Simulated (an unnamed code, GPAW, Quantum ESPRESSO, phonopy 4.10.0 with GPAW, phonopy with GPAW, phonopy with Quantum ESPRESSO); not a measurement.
# CaO (Lime): zone-centre modes from displaced atoms, part 2 of 2

Is this structure of CaO (Lime) stable at the zone centre, and do the programs agree?

Quantum ESPRESSO 7.5; DFT PBE, scalar-relativistic, plane waves, PseudoDojo norm-conserving pseudopotentials (first level; the others are named where they enter).

So far. Step 4 (Forces on displaced atoms, Quantum ESPRESSO PBE (own …): The largest force component is 0.039 eV/Å. Step 5 (From forces to phonons, Quantum ESPRESSO PBE (own cell)): The lowest optical mode at Γ lies at 256 cm⁻¹.

### Step 8. From forces to phonons, GPAW PBE (own cell)

Level of this step: DFT PBE, scalar-relativistic, plane waves, GPAW PAW setups (phonopy 4.10.0 with GPAW).

File phonons.py:

```python
import numpy as np
import phonopy

ph = phonopy.load('phonopy_disp.yaml', produce_fc=False, is_nac=False)
f = np.load('forces.npy')
ph.forces = f - f.mean(axis=1, keepdims=True)
ph.produce_force_constants()
ph.symmetrize_force_constants()
ph.run_qpoints([[0, 0, 0]])
print('THz', np.round(ph.qpoints.frequencies[0], 3))
ph.set_irreps([0, 0, 0], degeneracy_tolerance=0.05)
ph.show_irreps()
```

Command:

```bash
$ python phonons.py
```

The program printed:

```text
THz [-0.     0.     0.     7.805  7.805  7.805]

-------------------------------
  Irreducible representations
-------------------------------
q-point: [0. 0. 0.]
Point group: m-3m
Point group at q-point: m-3m

Original rotation matrices:

     1         2         3         4         5         6
 --------  --------  --------  --------  --------  --------
  1  0  0  -1  0  0   1  1  1  -1 -1 -1   0  1  0   0 -1  0
  0  1  0   0 -1  0   0  0 -1   0  0  1   1  0  0  -1  0  0
  0  0  1   0  0 -1  -1  0  0   1  0  0  -1 -1 -1   1  1  1

     7         8         9        10        11        12
 --------  --------  --------  --------  --------  --------
  0  0 -1   0  0  1   0  0  1   0  0 -1  -1  0  0   1  0  0
  1  1  1  -1 -1 -1  -1 -1 -1   1  1  1   0 -1  0   0  1  0
  0 -1  0   0  1  0   1  0  0  -1  0  0   1  1  1  -1 -1 -1

    13        14        15        16        17        18
 --------  --------  --------  --------  --------  --------
 -1 -1 -1   1  1  1   0 -1  0   0  1  0   0  0  1   0  0 -1
  0  0  1   0  0 -1  -1  0  0   1  0  0   0  1  0   0 -1  0
  0  1  0   0 -1  0   0  0 -1   0  0  1  -1 -1 -1   1  1  1

    19        20        21        22        23        24
 --------  --------  --------  --------  --------  --------
 -1  0  0   1  0  0  -1 -1 -1   1  1  1   0 -1  0   0  1  0
  0  0 -1   0  0  1   1  0  0  -1  0  0   1  1  1  -1 -1 -1
  0 -1  0   0  1  0   0  0  1   0  0 -1  -1  0  0   1  0  0

    25        26        27        28        29        30
 --------  --------  --------  --------  --------  --------
  1  0  0  -1  0  0   1  1  1  -1 -1 -1   0  1  0   0 -1  0
 -1 -1 -1   1  1  1   0 -1  0   0  1  0   0  0  1   0  0 -1
  0  1  0   0 -1  0   0  0 -1   0  0  1   1  0  0  -1  0  0

    31        32        33        34        35        36
 --------  --------  --------  --------  --------  --------
  0  0 -1   0  0  1  -1 -1 -1   1  1  1   0 -1  0   0  1  0
[...]
37        38        39        40        41        42
 --------  --------  --------  --------  --------  --------
[...]
43        44        45        46        47        48
 --------  --------  --------  --------  --------  --------
[...]
Transformation matrix:

-0.500  0.000 -0.500
 0.000  0.500  0.500
 0.500  0.500  0.000

Rotation matrices after transformation matrix:

     E         i        C4        S4       C4^2       sgh
 --------  --------  --------  --------  --------  --------
[...]
C4        S4       C4^2       sgh       C2        sgd
 --------  --------  --------  --------  --------  --------
[...]
C4^2       sgh       C2        sgd       C3        S6
 --------  --------  --------  --------  --------  --------
[...]
C2        sgd       C3        S6        C4        S4
 --------  --------  --------  --------  --------  --------
[...]
C3        S6        C2        sgd       C3        S6
 --------  --------  --------  --------  --------  --------
[...]
C4        S4        C3        S6        C4        S4
 --------  --------  --------  --------  --------  --------
[...]
0  1  0   0 -1  0   0  0  1   0  0 -1   0  0  1   0  0 -1
  1  0  0  -1  0  0   1  0  0  -1  0  0   0 -1  0   0  1  0

    C3        S6        C2        sgd       C3        S6
 --------  --------  --------  --------  --------  --------
  0 -1  0   0  1  0  -1  0  0   1  0  0   0 -1  0   0  1  0
  0  0  1   0  0 -1   0  0  1   0  0 -1   0  0 -1   0  0  1
 -1  0  0   1  0  0   0  1  0   0 -1  0   1  0  0  -1  0  0

    C2        sgd       C3        S6        C4        S4
 --------  --------  --------  --------  --------  --------
 -1  0  0   1  0  0   0  1  0   0 -1  0   1  0  0  -1  0  0
  0  0 -1   0  0  1   0  0 -1   0  0  1   0  0 -1   0  0  1
  0 -1  0   0  1  0  -1  0  0   1  0  0   0  1  0   0 -1  0

Character table:

  1 (  -0.000): T1u
    ( 3,   0.0) ( 3, 180.0) ( 1,   0.0) ( 1, 180.0) ( 1, 180.0) ( 1,   0.0)
    ( 1,   0.0) ( 1, 180.0) ( 1, 180.0) ( 1,   0.0) ( 1, 180.0) ( 1,   0.0)
    ( 1, 180.0) ( 1,   0.0) ( 1, 180.0) ( 1,   0.0) ( 0,   0.0) ( 0,   0.0)
    ( 1, 180.0) ( 1,   0.0) ( 0,   0.0) ( 0,   0.0) ( 1,   0.0) ( 1, 180.0)
    ( 0,   0.0) ( 0,   0.0) ( 1, 180.0) ( 1,   0.0) ( 0,   0.0) ( 0,   0.0)
    ( 1,   0.0) ( 1, 180.0) ( 0,   0.0) ( 0,   0.0) ( 1,   0.0) ( 1, 180.0)
    ( 0,   0.0) ( 0,   0.0) ( 1, 180.0) ( 1,   0.0) ( 0,   0.0) ( 0,   0.0)
    ( 1, 180.0) ( 1,   0.0) ( 0,   0.0) ( 0,   0.0) ( 1,   0.0) ( 1, 180.0)

  4 (   7.805): T1u
    ( 3,   0.0) ( 3, 180.0) ( 1,   0.0) ( 1, 180.0) ( 1, 180.0) ( 1,   0.0)
    ( 1,   0.0) ( 1, 180.0) ( 1, 180.0) ( 1,   0.0) ( 1, 180.0) ( 1,   0.0)
    ( 1, 180.0) ( 1,   0.0) ( 1, 180.0) ( 1,   0.0) ( 0,   0.0) ( 0,   0.0)
    ( 1, 180.0) ( 1,   0.0) ( 0,   0.0) ( 0,   0.0) ( 1,   0.0) ( 1, 180.0)
    ( 0,   0.0) ( 0,   0.0) ( 1, 180.0) ( 1,   0.0) ( 0,   0.0) ( 0,   0.0)
    ( 1,   0.0) ( 1, 180.0) ( 0,   0.0) ( 0,   0.0) ( 1,   0.0) ( 1, 180.0)
    ( 0,   0.0) ( 0,   0.0) ( 1, 180.0) ( 1,   0.0) ( 0,   0.0) ( 0,   0.0)
    ( 1, 180.0) ( 1,   0.0) ( 0,   0.0) ( 0,   0.0) ( 1,   0.0) ( 1, 180.0)
```

Numbers from this step:

| Property | Result |
| --- | --- |
| highest optical zone-centre mode (no LO-TO term) | 260.4 cm⁻¹ |
| lowest optical zone-centre mode | 260.4 cm⁻¹ |

No LO-TO term; unit eigenvectors of the mass-weighted matrix. Modes at Γ, with each element's share of the kinetic energy:

```csv
mode,frequency (cm⁻¹),symmetry,Ca %,O %
1,0.0,T1u,71,29
2,0.0,T1u,71,29
3,0.0,T1u,71,29
4,260.4,T1u,29,71
5,260.4,T1u,29,71
6,260.4,T1u,29,71
```

The highest optical mode goes from 256 cm⁻¹ in the first level to 260 cm⁻¹, in a cell 0.8 % larger.

### Step 9. Side by side: Quantum ESPRESSO PBE PseudoDojo 72 (own cell) and GPAW PBE 500 (own cell)

Both runs label their modes, so like is set beside like.

Worked out from the results:

```yaml
root_mean_square_difference: 4.8 cm⁻¹
largest_difference: 4.8 cm⁻¹
```

Optical modes, paired by symmetry label. Frequencies side by side, by row:

```csv
q (reciprocal lattice),mode,Quantum ESPRESSO PBE PseudoDojo 72 (own cell) (cm⁻¹),GPAW PBE 500 (own cell) (cm⁻¹)
0 0 0,4,255.6,260.4
0 0 0,5,255.6,260.4
0 0 0,6,255.6,260.4
```

The largest difference on the solved modes is 4.8 cm⁻¹, 1.9 % of the first level's highest frequency, on a mode that goes from 256 to 260 cm⁻¹.

### Step 10. Displaced cells, GPAW PBE dzp

Atomic orbitals (dzp) on a grid make a smaller and less complete basis than plane waves.

This step: DFT PBE, scalar-relativistic, numerical atomic orbitals (dzp), GPAW PAW setups (GPAW 26.7.0).

File forces.py:

```python
import os
import numpy as np
from ase.io import read, write
from gpaw import GPAW, FermiDirac
from glob import glob
from ase.parallel import parprint, world

def calculator(label):
    return GPAW(mode='lcao', basis='dzp', h=0.14, xc='PBE', kpts={'size': (8, 8, 8), 'gamma': True},
                occupations=FermiDirac(0.01), convergence={'density': 1e-7}, maxiter=200, txt=label + '.txt')

forces = []
for name in sorted(glob('POSCAR-*')):
    atoms = read(name, format='vasp')
    atoms.calc = calculator(name.replace('POSCAR', 'disp'))
    forces.append(atoms.get_forces())
    parprint(name, 'energy', round(atoms.get_potential_energy(), 6), 'eV  largest force', round(float(abs(forces[-1]).max()), 5), 'eV/A', flush=True)
if world.rank == 0:
    np.save('forces.npy', np.array(forces))
```

File POSCAR:

```
Ca O 
 1.0000000000000000
    -2.4132327000000005    0.0000000000000000    2.4132327000000005
     0.0000000000000000    2.4132327000000027    2.4132327000000009
    -2.4132327000000009    2.4132327000000027    0.0000000000000000
 Ca  O  
   1   1
Direct
 -0.0000000000000000  0.0000000000000000 -0.0000000000000000
  0.5000000000000001  0.5000000000000000  0.5000000000000000
```

File displace.py:

```python
import phonopy
from phonopy.interface.calculator import read_crystal_structure, write_supercells_with_displacements

cell, info = read_crystal_structure('POSCAR', interface_mode='vasp')
ph = phonopy.Phonopy(cell, supercell_matrix=[1, 1, 1], primitive_matrix='P')
ph.generate_displacements(distance=0.02)
write_supercells_with_displacements('vasp', ph.supercell, ph.supercells_with_displacements)
ph.save('phonopy_disp.yaml')
print(len(ph.supercells_with_displacements), 'displaced supercells of', len(ph.supercell), 'atoms')
```

Command:

```bash
$ python displace.py
$ mpirun -n 2 gpaw python forces.py
```

The program printed:

```text
POSCAR-001 energy -12.532911 eV  largest force 0.04587 eV/A
```

Hardware: 2 MPI ranks of Intel Xeon Platinum 8259CL at 2.50GHz (Skylake/Cascade Lake), shared host.

The run was cut off at its time limit.

The time allotted to this level ran out, so this level gives no phonons.

### Step 11. All levels side by side

Results are set side by side.

Optical modes at the zone centre, no LO-TO term. Levels:

```csv
level,volume (Å³/atom),highest (cm⁻¹),median (cm⁻¹),lowest optical (cm⁻¹),imaginary modes
Quantum ESPRESSO PBE PseudoDojo 72 (own cell),14.05,255.6,255.6,255.6,0
GPAW PBE 500 (own cell),14.17,260.4,260.4,260.4,0
```

The highest mode spans 255.6 to 260.4 cm⁻¹ over the rows.

### Step 12. Results

| Quantity | Value |
| --- | --- |
| space group after relaxation | Fm-3m |
| highest and lowest optical mode, Quantum ESPRESSO PBE PseudoDojo 72 (own cell) | 256 and 256 cm⁻¹ |
| highest and lowest optical mode, GPAW PBE 500 (own cell) | 260 and 260 cm⁻¹ |
| highest optical zone-centre mode (no LO-TO term) (first level) | 255.6 cm⁻¹ |

**Reading.** With Quantum ESPRESSO PBE the optical modes of CaO (Lime) at the zone centre lie at 256 cm⁻¹, so it is stable at Γ. Without the LO-TO term the highest polar mode is the transverse one. Each in its own relaxed cell, GPAW PBE 500 misses Quantum ESPRESSO PBE PseudoDojo 72 by 1.9 % of its highest frequency (root mean square). No phonons were obtained from GPAW PBE dzp. No row of the table has an imaginary mode at the zone centre; other wavevectors were not solved. No LO-TO term was added to the displaced-cell results, so polar modes near Γ lack their splitting. These are harmonic frequencies at zero temperature: anharmonic shifts and linewidths and thermal expansion are left out.

[Host names and launcher messages were left out of these logs when they were recorded.]

[Logs are printed without paths, hosts, clocks, repeated set-up lines and the standing remarks that a program may print on its own settings, such as how far it seeks lower states.]

[Hosts, paths, dates, database ids (printed as entryN), source tags and the programs' standing remarks are cut or masked in the printed files.]
